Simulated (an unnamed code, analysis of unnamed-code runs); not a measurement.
# Au_Si in Si (Fd-3m), charge +1

One charge state (+1) of a substitutional impurity in Si (Fd-3m), run in a cell of 64 host atoms with 1 Si taken out and 1 Au put in.

Main program and level: unnamed code; plane-wave PAW DFT, PBE; relaxation and single points of a defect supercell at fixed charge in a uniform background.

## (1) The structure

The cell holds 64 atoms: 63 Si and 1 Au. Its edges and angles: a = 10.940 Å, b = 10.940 Å, c = 10.940 Å, α = 90.0°, β = 90.0°, γ = 90.0°. It derives from Si (space group Fd-3m). Nearest the centre at fractional (0.500, 0.500, 0.500): Au57 at 0.00 Å, Si16 at 2.37 Å, Si38 at 2.37 Å, Si23 at 2.37 Å, Si61 at 2.37 Å, Si28 at 3.87 Å, Si19 at 3.87 Å, Si12 at 3.87 Å. The cell carries charge +1.

The host's dielectric constants go in as inputs: 12.98 for the electrons alone, 12.98 with the ions, from a response run on this crystal (DFPT, PBE) at that run's own cell.

The cell's shortest repeat is 10.9 Å.

The total moment is held at 2 μB.

## (2) Geometry, PBE

Each atom starts 0.05 Å or so off its site in a random direction: a symmetric start keeps its symmetry, and would miss off-centre moves and Jahn–Teller distortions. Forces are taken at the zone centre alone. The cell holds 1 electron fewer than the neutral one, with a uniform background that keeps it neutral on the whole. The moment is locked at 2 μB to get this spin state; other moments, where tried, are runs of their own.

Contents of qp1_M2.relax_smeared/input.yaml:

```yaml
crystal:
  lattice:
    - [10.93964194, 0.0, 0.0]
    - [0.0, 10.93964194, 0.0]
    - [0.0, 0.0, 10.93964194]
  atoms:
    - { symbol: Si, position: [0.0, 0.0, 0.0] }
    - { symbol: Si, position: [0.0, 0.25, 0.25] }
    - { symbol: Si, position: [0.25, 0.0, 0.25] }
    - { symbol: Si, position: [0.25, 0.25, 0.0] }
    - { symbol: Si, position: [0.125, 0.125, 0.125] }
    - { symbol: Si, position: [0.125, 0.375, 0.375] }
    - { symbol: Si, position: [0.375, 0.125, 0.375] }
    - { symbol: Si, position: [0.375, 0.375, 0.125] }
    - { symbol: Si, position: [0.0, 0.0, 0.5] }
    - { symbol: Si, position: [0.0, 0.25, 0.75] }
    - { symbol: Si, position: [0.25, 0.0, 0.75] }
    - { symbol: Si, position: [0.25, 0.25, 0.5] }
    - { symbol: Si, position: [0.125, 0.125, 0.625] }
    - { symbol: Si, position: [0.125, 0.375, 0.875] }
    - { symbol: Si, position: [0.375, 0.125, 0.875] }
    - { symbol: Si, position: [0.375, 0.375, 0.625] }
    - { symbol: Si, position: [0.0, 0.5, 0.0] }
    - { symbol: Si, position: [0.0, 0.75, 0.25] }
    - { symbol: Si, position: [0.25, 0.5, 0.25] }
    - { symbol: Si, position: [0.25, 0.75, 0.0] }
    - { symbol: Si, position: [0.125, 0.625, 0.125] }
    - { symbol: Si, position: [0.125, 0.875, 0.375] }
    - { symbol: Si, position: [0.375, 0.625, 0.375] }
    - { symbol: Si, position: [0.375, 0.875, 0.125] }
    - { symbol: Si, position: [0.0, 0.5, 0.5] }
    - { symbol: Si, position: [0.0, 0.75, 0.75] }
    - { symbol: Si, position: [0.25, 0.5, 0.75] }
    - { symbol: Si, position: [0.25, 0.75, 0.5] }
    - { symbol: Si, position: [0.125, 0.625, 0.625] }
    - { symbol: Si, position: [0.125, 0.875, 0.875] }
    - { symbol: Si, position: [0.375, 0.625, 0.875] }
    - { symbol: Si, position: [0.375, 0.875, 0.625] }
    - { symbol: Si, position: [0.5, 0.0, 0.0] }
    - { symbol: Si, position: [0.5, 0.25, 0.25] }
    - { symbol: Si, position: [0.75, 0.0, 0.25] }
    - { symbol: Si, position: [0.75, 0.25, 0.0] }
    - { symbol: Si, position: [0.625, 0.125, 0.125] }
    - { symbol: Si, position: [0.625, 0.375, 0.375] }
    - { symbol: Si, position: [0.875, 0.125, 0.375] }
    - { symbol: Si, position: [0.875, 0.375, 0.125] }
    - { symbol: Si, position: [0.5, 0.0, 0.5] }
    - { symbol: Si, position: [0.5, 0.25, 0.75] }
    - { symbol: Si, position: [0.75, 0.0, 0.75] }
    - { symbol: Si, position: [0.75, 0.25, 0.5] }
    - { symbol: Si, position: [0.625, 0.125, 0.625] }
    - { symbol: Si, position: [0.625, 0.375, 0.875] }
    - { symbol: Si, position: [0.875, 0.125, 0.875] }
    - { symbol: Si, position: [0.875, 0.375, 0.625] }
    - { symbol: Si, position: [0.5, 0.5, 0.0] }
    - { symbol: Si, position: [0.5, 0.75, 0.25] }
    - { symbol: Si, position: [0.75, 0.5, 0.25] }
    - { symbol: Si, position: [0.75, 0.75, 0.0] }
    - { symbol: Si, position: [0.625, 0.625, 0.125] }
    - { symbol: Si, position: [0.625, 0.875, 0.375] }
    - { symbol: Si, position: [0.875, 0.625, 0.375] }
    - { symbol: Si, position: [0.875, 0.875, 0.125] }
    - { symbol: Au, position: [0.5, 0.5, 0.5] }
    - { symbol: Si, position: [0.5, 0.75, 0.75] }
    - { symbol: Si, position: [0.75, 0.5, 0.75] }
    - { symbol: Si, position: [0.75, 0.75, 0.5] }
    - { symbol: Si, position: [0.625, 0.625, 0.625] }
    - { symbol: Si, position: [0.625, 0.875, 0.875] }
    - { symbol: Si, position: [0.875, 0.625, 0.875] }
    - { symbol: Si, position: [0.875, 0.875, 0.625] }
  host:
    repeats: [2, 2, 2]
    atoms:
      - { symbol: Si, position: [0.0, 0.0, 0.0] }
      - { symbol: Si, position: [0.0, 0.5, 0.5] }
      # ... 6 more atoms of the perfect host
total_charge: 1
basis:
  ecutwfc: 420
  xc_grid: 2
hamiltonian:
  xc: pbe
kpoints:
  mp_grid: { grid: [1, 1, 1] }
magnetization:
  spin_polarized: true
  initial_magnetization: 2
  spin_locking: { lock_magnetization: hard }
scf:
  occupations: { method: fermi_dirac, width: 0.01 }
  max_iter: 80
output:
  forces: true
  charged_corrections:
    epsilon: 12.98
    static_epsilon: 12.98
    defect_position: [0.5, 0.5, 0.5]
relax:
  f_tol: 0.01
  max_steps: 80
  random_displacement: { amplitude: 0.05, seed: 5715 }
checkpoint:
  write: "../qp1_M2.relax_smeared.run"
  compress: false
  write_wavefunctions: true
  write_every: 100000
```

Command:

```
> dft run input.yaml --threads 4 --pin off --max-ram 8478MiB --backend cpu --events-out ev --progress --plain --runs-dir out
```

Numbers of over 12 decimals in the logs are rounded to 6 here.

The log of the run:

```text
[... repeated set-up lines and file paths are left out, and long positions are rounded to six places ...]
Engine: dft, aarch64-unknown-linux-gnu
Pseudopotentials: kind: paw
Pseudopotential: Si, paw, valence charge 4, recommended cutoff 420 eV (normal), Si.paw
Pseudopotential: Au, paw, valence charge 19, recommended cutoff 420 eV (normal), Au.paw
Functional definition: PBE
  parameter kappa = 0.804
  parameter beta = 0.066725
  exchange = pbe_x(kappa = kappa, mu = beta*pi^2/3)
  correlation = pbe_c(beta = beta)
Crystal: 64 atoms, lattice volume = 1309.210 Å³
Basis set: ecut = 420 eV, 25677 PW (Γ), exchange–correlation on 150×150×150 points (8 copies of the dense FFT grid, shifted against one another)
Bands: 200, of which v1, the nominal top of the filled ones, is band 135 counted from 1 (134 counted from 0)
Symmetry: 1 space group operations
k-points: 1
Non-local potential: Si, projectors of the file, l = 0: 2, l = 1: 2, l = 2: 2
Non-local potential: Au, projectors of the file, l = 0: 3, l = 1: 2, l = 2: 2, l = 3: 1
PAW form: soft (Blöchl's): semilocal exchange-correlation on the pseudo side does not see the compensation charge
PAW one-centre angular grid: Si, 110 points (default); XC on 64 Gauss nodes
PAW one-centre angular grid: Au, 590 points (default); XC on 64 Gauss nodes
Initial density: superposition of atomic densities (chi_scale 0.1, normalization cell, long waves kept (reshape's long-wave potential 0.41 eV rms))
Starting moments: Σ|m| = 2 μB on 64 of 64 sites
Initial wavefunctions: pseudopotential atomic-orbital guess
Functional: x = pbe(κ = 0.804, μ = 0.219515), c = pbe(β = 0.066725)
SCF iter   1: F=—  HF=-53237.496203 eV  |F-HF|=—  |Δ(HF+E_count)|=         —  Δρ=5.48e-2 (↑5.48e-2 ↓5.48e-2)  dr2=5.38e2  dr2_m=5.23e-3  M=2.000 μB ∫|m|=2.000 μB  β_m=0.30  ethr=3.10e-3  ⟨swp⟩=6.0  Hψ=1836  notcnv=0  defer=66
preconditioner: auto → Kerker (q_TF=auto, 2.097 Å⁻¹)  [metal: Δε(μ)=0.014 eV  Ē_g=7.891 eV  σ=0.010 eV  W_gap=0.35  n_scr=202 (ndim 8)  ℏωp=16.6 eV  f_vac=0.000  D(μ)=88.58/eV (n_scr^D=948)]
spin=Collinear: Kerker preconditioning applied to the charge; magnetization (m = ρ↑ − ρ↓) channel mixes plain (no charge-response kernel on spin).
SCF iter   2: F=—  HF=-53208.863342 eV  |F-HF|=—  |Δ(HF+E_count)|=    2.86e1  Δρ=2.04e-2 (↑2.02e-2 ↓2.04e-2)  dr2=2.97e1  dr2_m=2.53e-2  M=2.000 μB ∫|m|=2.001 μB  β_m=0.30  ethr=3.10e-3  ⟨swp⟩=4.0  Hψ=946  notcnv=0  defer=116
SCF iter   3: F=—  HF=-53205.558747 eV  |F-HF|=—  |Δ(HF+E_count)|=    3.30e0  Δρ=1.45e-2 (↑1.45e-2 ↓1.40e-2)  dr2=1.15e1  dr2_m=3.50e-2  M=2.000 μB ∫|m|=2.008 μB  β_m=0.56  ethr=3.10e-3  ⟨swp⟩=5.0  Hψ=1031  notcnv=0  defer=105
SCF iter   4: F=—  HF=-53203.519679 eV  |F-HF|=—  |Δ(HF+E_count)|=    2.04e0  Δρ=3.81e-3 (↑3.79e-3 ↓3.81e-3)  dr2=1.66e0  dr2_m=1.27e-3  M=2.000 μB ∫|m|=2.099 μB  β_m=0.61  ethr=3.10e-3  ⟨swp⟩=2.0  Hψ=590  notcnv=0  defer=105
SCF iter   5: F=—  HF=-53203.414787 eV  |F-HF|=—  |Δ(HF+E_count)|=   1.05e-1  Δρ=1.60e-3 (↑1.60e-3 ↓1.19e-3)  dr2=2.45e-1  dr2_m=1.86e-3  M=2.000 μB ∫|m|=2.149 μB  β_m=0.79  ethr=6.15e-4  ⟨swp⟩=1.5  Hψ=466  notcnv=0  defer=108
SCF iter   6: F=—  HF=-53203.444449 eV  |F-HF|=—  |Δ(HF+E_count)|=   2.97e-2  Δρ=5.76e-4 (↑5.76e-4 ↓5.34e-4)  dr2=2.54e-2  dr2_m=2.39e-4  M=2.000 μB ∫|m|=2.137 μB  β_m=0.90  ethr=9.07e-5  ⟨swp⟩=4.0  Hψ=501  notcnv=0  defer=110
SCF iter   7: F=—  HF=-53203.450891 eV  |F-HF|=—  |Δ(HF+E_count)|=   6.44e-3  Δρ=1.41e-4 (↑1.41e-4 ↓1.04e-4)  dr2=2.95e-3  dr2_m=3.07e-5  M=2.000 μB ∫|m|=2.129 μB  β_m=0.82  ethr=9.42e-6  ⟨swp⟩=3.5  Hψ=713  notcnv=0  defer=118
SCF iter   8: F=—  HF=-53203.450873 eV  |F-HF|=—  |Δ(HF+E_count)|=   1.77e-5  Δρ=4.28e-5 (↑4.28e-5 ↓3.01e-5)  dr2=1.10e-4  dr2_m=3.99e-6  M=2.000 μB ∫|m|=2.128 μB  β_m=0.85  ethr=1.09e-6  ⟨swp⟩=3.0  Hψ=476  notcnv=0  defer=115
SCF iter   9: F=—  HF=-53203.450225 eV  |F-HF|=—  |Δ(HF+E_count)|=   6.48e-4  Δρ=1.28e-5 (↑1.28e-5 ↓1.14e-5)  dr2=1.88e-5  dr2_m=3.53e-7  M=2.000 μB ∫|m|=2.129 μB  β_m=0.83  ethr=4.09e-8  ⟨swp⟩=2.0  Hψ=578  notcnv=0  defer=115
SCF iter  10: F=—  HF=-53203.450227 eV  |F-HF|=—  |Δ(HF+E_count)|=   2.06e-6  Δρ=5.78e-6 (↑5.24e-6 ↓5.78e-6)  dr2=2.27e-6  dr2_m=3.60e-8  M=2.000 μB ∫|m|=2.129 μB  β_m=0.81  ethr=9.26e-10  ⟨swp⟩=3.5  Hψ=1305  notcnv=0
SCF iter  11: F=-53203.450228 eV  HF=-53203.450228 eV  |F-HF|=2.36e-8  |Δ(HF+E_count)|=   8.57e-7  Δρ=1.40e-6 (↑1.31e-6 ↓1.40e-6)  dr2=1.61e-7  dr2_m=5.92e-9  M=2.000 μB ∫|m|=2.129 μB  ethr=8.42e-10  ⟨swp⟩=4.5  Hψ=1099  notcnv=0
SCF 1 converged in 11 iterations: F = -53203.450228 eV  dr2 = 1.61e-7
  greatest PAW one-centre occupation: 1.000 electrons in one spin orbital (limit 2), on the Au atom at site 56 (counted from 0), in its partial waves of l = 0
relax step   1: F+E_penalty+E_count = -53203.45022822 eV  Δ(F+E_penalty+E_count) = +0.000e0 eV  max|allowed force component| = 1.083e0 eV/Å  Δτ_max = 0.0000 Å  (11 SCF iters, dr2 threshold 2.50e-6 eV, accepted)
[... the SCF cycles and remarks between the steps are left out from here to the last step ...]
relax step   2: F+E_penalty+E_count = -53204.43107285 eV  Δ(F+E_penalty+E_count) = -9.808e-1 eV  max|allowed force component| = 3.225e-1 eV/Å  Δτ_max = 0.0782 Å  (6 SCF iters, dr2 threshold 7.33e-5 eV, accepted)
relax step   3: F+E_penalty+E_count = -53204.40711470 eV  Δ(F+E_penalty+E_count) = +2.396e-2 eV  max|allowed force component| = 5.823e-1 eV/Å  Δτ_max = 0.2000 Å  (9 SCF iters, dr2 threshold 6.50e-6 eV, rejected (line search))
relax step   4: F+E_penalty+E_count = -53204.50321787 eV  Δ(F+E_penalty+E_count) = -7.215e-2 eV  max|allowed force component| = 6.484e-2 eV/Å  Δτ_max = 0.0432 Å  (11 SCF iters, accepted)
relax step   5: F+E_penalty+E_count = -53204.45348458 eV  Δ(F+E_penalty+E_count) = +4.973e-2 eV  max|allowed force component| = 2.812e-1 eV/Å  Δτ_max = 0.1000 Å  (9 SCF iters, dr2 threshold 2.63e-7 eV, rejected (line search))
relax step   6: F+E_penalty+E_count = -53204.50791138 eV  Δ(F+E_penalty+E_count) = -4.694e-3 eV  max|allowed force component| = 2.949e-2 eV/Å  Δτ_max = 0.0194 Å  (10 SCF iters, accepted)
relax step   7: F+E_penalty+E_count = -53204.50902238 eV  Δ(F+E_penalty+E_count) = -1.111e-3 eV  max|allowed force component| = 2.450e-2 eV/Å  Δτ_max = 0.0140 Å  (8 SCF iters, accepted)
relax step   8: F+E_penalty+E_count = -53204.50941130 eV  Δ(F+E_penalty+E_count) = -3.889e-4 eV  max|allowed force component| = 1.206e-2 eV/Å  Δτ_max = 0.0040 Å  (8 SCF iters, dr2 threshold 1.24e-7 eV, accepted)
SCF iter   1: F=—  HF=-53204.510352 eV  |F-HF|=—  |Δ(HF+E_count)|=         —  Δρ=1.41e-4 (↑1.41e-4 ↓8.95e-5)  dr2=7.49e-4  dr2_m=2.81e-5  M=2.000 μB ∫|m|=2.142 μB  β_m=0.30  ethr=2.19e-6  ⟨swp⟩=5.0  Hψ=991  notcnv=0  defer=114
SCF iter   2: F=—  HF=-53204.510274 eV  |F-HF|=—  |Δ(HF+E_count)|=   7.77e-5  Δρ=9.48e-5 (↑9.48e-5 ↓6.17e-5)  dr2=2.86e-4  dr2_m=1.27e-5  M=2.000 μB ∫|m|=2.142 μB  β_m=0.56  ethr=2.78e-7  ⟨swp⟩=2.0  Hψ=463  notcnv=0  defer=114
SCF iter   3: F=—  HF=-53204.510243 eV  |F-HF|=—  |Δ(HF+E_count)|=   3.18e-5  Δρ=2.06e-5 (↑2.06e-5 ↓1.22e-5)  dr2=8.51e-6  dr2_m=9.32e-7  M=2.000 μB ∫|m|=2.142 μB  β_m=0.70  ethr=1.06e-7  ⟨swp⟩=2.0  Hψ=552  notcnv=0  defer=114
SCF iter   4: F=—  HF=-53204.509542 eV  |F-HF|=—  |Δ(HF+E_count)|=   7.00e-4  Δρ=4.45e-6 (↑4.45e-6 ↓3.31e-6)  dr2=4.52e-7  dr2_m=9.86e-8  M=2.000 μB ∫|m|=2.142 μB  β_m=0.76  ethr=3.15e-9  ⟨swp⟩=2.5  Hψ=530  notcnv=0  defer=114
SCF iter   5: F=—  HF=-53204.509543 eV  |F-HF|=—  |Δ(HF+E_count)|=   4.04e-7  Δρ=2.21e-6 (↑2.21e-6 ↓1.18e-6)  dr2=1.03e-7  dr2_m=2.67e-8  M=2.000 μB ∫|m|=2.142 μB  β_m=0.88  ethr=3.70e-11  ⟨swp⟩=5.0  Hψ=1172  notcnv=0
iter 6 did not close the SCF: its close was put off for a magnetic moment that had not settled (scf_convergence_deferred on its scf_iter line)
SCF iter   6: F=-53204.509543 eV  HF=-53204.509543 eV  |F-HF|=6.06e-9  |Δ(HF+E_count)|=   9.18e-8  Δρ=6.82e-7 (↑6.82e-7 ↓4.43e-7)  dr2=1.77e-8  dr2_m=2.32e-9  M=2.000 μB ∫|m|=2.142 μB  β_m=0.94  ethr=3.70e-11  ⟨swp⟩=4.5  Hψ=1143  notcnv=0
SCF iter   7: F=-53204.509543 eV  HF=-53204.509543 eV  |F-HF|=1.01e-8  |Δ(HF+E_count)|=   8.35e-9  Δρ=3.15e-7 (↑3.01e-7 ↓3.15e-7)  dr2=1.13e-8  dr2_m=8.83e-11  M=2.000 μB ∫|m|=2.142 μB  ethr=6.56e-12  ⟨swp⟩=2.0  Hψ=1008  notcnv=0
SCF 9 converged in 7 iterations: F = -53204.509543 eV  dr2 = 1.13e-8
relax step   9: F+E_penalty+E_count = -53204.50954260 eV  Δ(F+E_penalty+E_count) = -1.313e-4 eV  max|allowed force component| = 1.583e-3 eV/Å  Δτ_max = 0.0041 Å  (7 SCF iters, accepted)
NSCF: frozen V_eff on 1 k-points
the band table was solved once a step of the walk had ended and its energy, with any forces and stress, was formed, with the checks that follow a solve (2206 applications of the Hamiltonian). They found nothing against the state; [...]
SCF converged after 7 iterations
Stability checked in part: among states of this total moment the steps that led to this state did not find it unstable. No probe was made; neither looks for a lower state of another moment (fixed_total_moment; see scf.lower_state_search)
Magnetization: 2.0000 μB (136.0000 up, 134.0000 down)
Absolute magnetization: 2.1506 μB (∫|ρ↑−ρ↓|, with the PAW one-centre terms)
Spin contamination: 0.0075 ħ² per cell (⟨S²⟩ above its minimum at these occupations)
Per-site moments (μB) at R_I (Å): [(0.00555587, 0.977258), (0.000877077, 0.974727), (0.00265876, 0.974730), [... 61 left out ...]
Free energy (F): -53204.509543 eV
Harris-Foulkes:  -53204.509543 eV  (|F-HF|=1.01e-8)
Internal energy: -53204.509512 eV  (E = F + TS)
E sigma→0 (E₀):  -53204.509528 eV
Entropy (-TS):   -0.000030 eV (-0.000 meV/atom)
Fermi energy:    6.706905 (↑ 6.709086, ↓ 6.341125) eV
--- Per-component energies (eV) ---
  E_band       = -194.453596
  E_kinetic    = 3133.011868
  E_local      = -6196.165872  (includes V_loc(G=0)·N_el)
  E_nonlocal   = 1694.627088
  E_hartree    = 2445.010770
  E_xc         = -3688.840091
  E_vxc        = -3199.638221  (∫ρ·V_xc dr)
  E_paw        = -42011.050364  (= ΣΔE_a)
  E_vpaw       = -516.303244  (= ΣTr[D̂ρ^β])
  E_aug_tail   = 0.001877  (compensation charges beyond the density's cutoff)
  E_ewald      = -8581.104788
  E_smearing   = -0.000030  (= −TS)
  E_closure    = 0.000000  (closes the sum)
  E_deformation_potential = 12.437741  (in the stress; not in F)
  Σ components = -53204.509543   (vs F -53204.509543, Δ=0.00e0)
--- Forces (eV/Å), atoms counted from 1 ---
  atom   1  Si    -0.00041327     0.00089219    -0.00024672
  atom   2  Si    -0.00025900    -0.00131113     0.00030258
  [... 9 atoms left out ...]
  atom  12  Si    -0.00112589     0.00052220     0.00011354
  [... 3 atoms left out ...]
  atom  16  Si     0.00134509    -0.00126629     0.00009535
  [... 2 atoms left out ...]
  atom  19  Si    -0.00001811     0.00087303     0.00082086
  [... 3 atoms left out ...]
  atom  23  Si    -0.00001468     0.00039392    -0.00063161
  [... 4 atoms left out ...]
  atom  28  Si    -0.00065885    -0.00035903     0.00084731
  [... 9 atoms left out ...]
  atom  38  Si     0.00035873    -0.00106002     0.00069945
  [... 3 atoms left out ...]
  atom  42  Si     0.00022642    -0.00004055    -0.00046027
  [... 1 atom left out ...]
  atom  44  Si    -0.00074002    -0.00084989     0.00038087
  [... 12 atoms left out ...]
  atom  57  Au    -0.00081006     0.00070943     0.00031233
  [... 3 atoms left out ...]
  atom  61  Si     0.00072985    -0.00117263    -0.00085224
  [... 3 atoms left out ...]
  max |Σ_I F_I| component: 1.61e-5 eV/Å
--- Charged-cell corrections in eV (Makov–Payne, q = +1.000 e, ε = 12.980) ---
  F (periodic)     = -53204.509543  (uncorrected; the corrections below are reported, never added to it)
  E_corr1          = +0.143863  (monopole, q²α_M/2εL)
  F Makov-Payne    = -53204.365680  (F + E_corr1; no measured alignment; for a localised charge, not one spread in a band: unchecked)
  no potential alignment in this run, which stands beside a crystal: run the host's input off dft write-host-input, and read the two finished runs by dft place-levels (neither reads a slab, a wire or a sheet, whose cell leaves a vacuum)
--- Band table (eV) ---
  k-point 0 ↑: bands = ["-100.2024", "-51.6117", "-51.6116", "-51.5983", [... 192 left out ...] "10.9147", "10.9149", "10.9302", "10.9340"]
  k-point 0 ↓: bands = ["-100.1502", "-51.5618", "-51.5617", "-51.5300", [... 192 left out ...] "10.9331", "10.9333", "10.9494", "10.9494"]
--- Relaxed structure (9 steps of the walk, 7 accepted, 0 SCFs on fresh bases) ---
  F+E_penalty+E_count = -53204.50954260 eV   max|allowed force component| = 1.583e-3 eV/Å
  atoms:
    - { symbol: Si, position: [0.000415, -0.000179, 0.000275] }
    - { symbol: Si, position: [0.001811, 0.250987, 0.251411] }
    [... 9 atoms left out ...]
    - { symbol: Si, position: [0.252295, 0.249837, 0.500231] }
    [... 3 atoms left out ...]
    - { symbol: Si, position: [0.376917, 0.368256, 0.631904] }
    [... 2 atoms left out ...]
    - { symbol: Si, position: [0.252293, 0.499766, 0.250282] }
    [... 3 atoms left out ...]
    - { symbol: Si, position: [0.376959, 0.631410, 0.368702] }
    [... 4 atoms left out ...]
    - { symbol: Si, position: [0.252290, 0.749831, 0.500307] }
    [... 9 atoms left out ...]
    - { symbol: Si, position: [0.623880, 0.368245, 0.368635] }
    [... 3 atoms left out ...]
    - { symbol: Si, position: [0.501759, 0.245905, 0.754199] }
    [... 1 atom left out ...]
    - { symbol: Si, position: [0.748535, 0.249845, 0.500297] }
    [... 12 atoms left out ...]
    - { symbol: Au, position: [0.500430, 0.499787, 0.500280] }
    [... 3 atoms left out ...]
    - { symbol: Si, position: [0.623848, 0.631447, 0.631880] }
    [... 3 atoms left out ...]
```

The job ended after 2.6 min (4 threads of Arm Neoverse V2, shared host; peak memory 1.8 GiB; 9.5 min of CPU time).

Relaxation path:

| step | energy less that of the first step (eV) | largest force component (eV/Å) |
| --- | --- | --- |
| 1 | 0.0000 | 1.0831 |
| 2 | -0.9808 | 0.3225 |
| 3 | -0.9569 | 0.5823 |
| 4 | -1.0530 | 0.0648 |
| 5 | -1.0033 | 0.2812 |
| 6 | -1.0577 | 0.0295 |
| 7 | -1.0588 | 0.0245 |
| 8 | -1.0592 | 0.0121 |
| 9 | -1.0593 | 0.0016 |

Relaxation steps 3, 5 were tried and not accepted.

The atoms that moved most (Å, from the sites as typed, ahead of the random displacement, the mean shift of all atoms taken out):

| atom | dx | dy | dz | length |
| --- | --- | --- | --- | --- |
| Si61 | -0.017 | 0.072 | 0.072 | 0.104 |
| Si38 | -0.017 | -0.072 | -0.073 | 0.104 |
| Si16 | 0.017 | -0.072 | 0.073 | 0.104 |
| Si23 | 0.017 | 0.072 | -0.072 | 0.103 |
| Si34 | -0.015 | -0.043 | -0.043 | 0.063 |
| Si58 | -0.015 | 0.043 | 0.043 | 0.063 |
| Si42 | 0.015 | -0.043 | 0.043 | 0.063 |
| Si50 | 0.015 | 0.043 | -0.043 | 0.062 |

The largest force component ends at 0.0016 eV/Å, within the tolerance of 0.01 eV/Å. The energy fell by 1.06 eV, counted from the randomly displaced start.

Neighbours of Au57 at the end:

| atom | distance (Å) |
| --- | --- |
| Si38 | 2.443 |
| Si16 | 2.443 |
| Si23 | 2.443 |
| Si61 | 2.443 |
| Si44 | 3.853 |
| Si59 | 3.853 |
| Si12 | 3.853 |
| Si60 | 3.853 |
| Si51 | 3.853 |
| Si19 | 3.853 |
| Si27 | 3.854 |
| Si28 | 3.854 |

[end of part 1 of 2]

[Logs are printed without paths, hosts, clocks, repeated set-up lines and the standing remarks that a program may print on its own settings, such as how far it seeks lower states.]

[Hosts, paths, dates, database ids (printed as entryN), source tags and the programs' standing remarks are cut or masked in the printed files.]

[A defect's name tells the site on which it was built; relaxed atoms can leave that site.]

[For some hosts the program warned that the k-mesh of the response run may be too coarse for force constants and the static dielectric constant; such warnings are not shown here.]
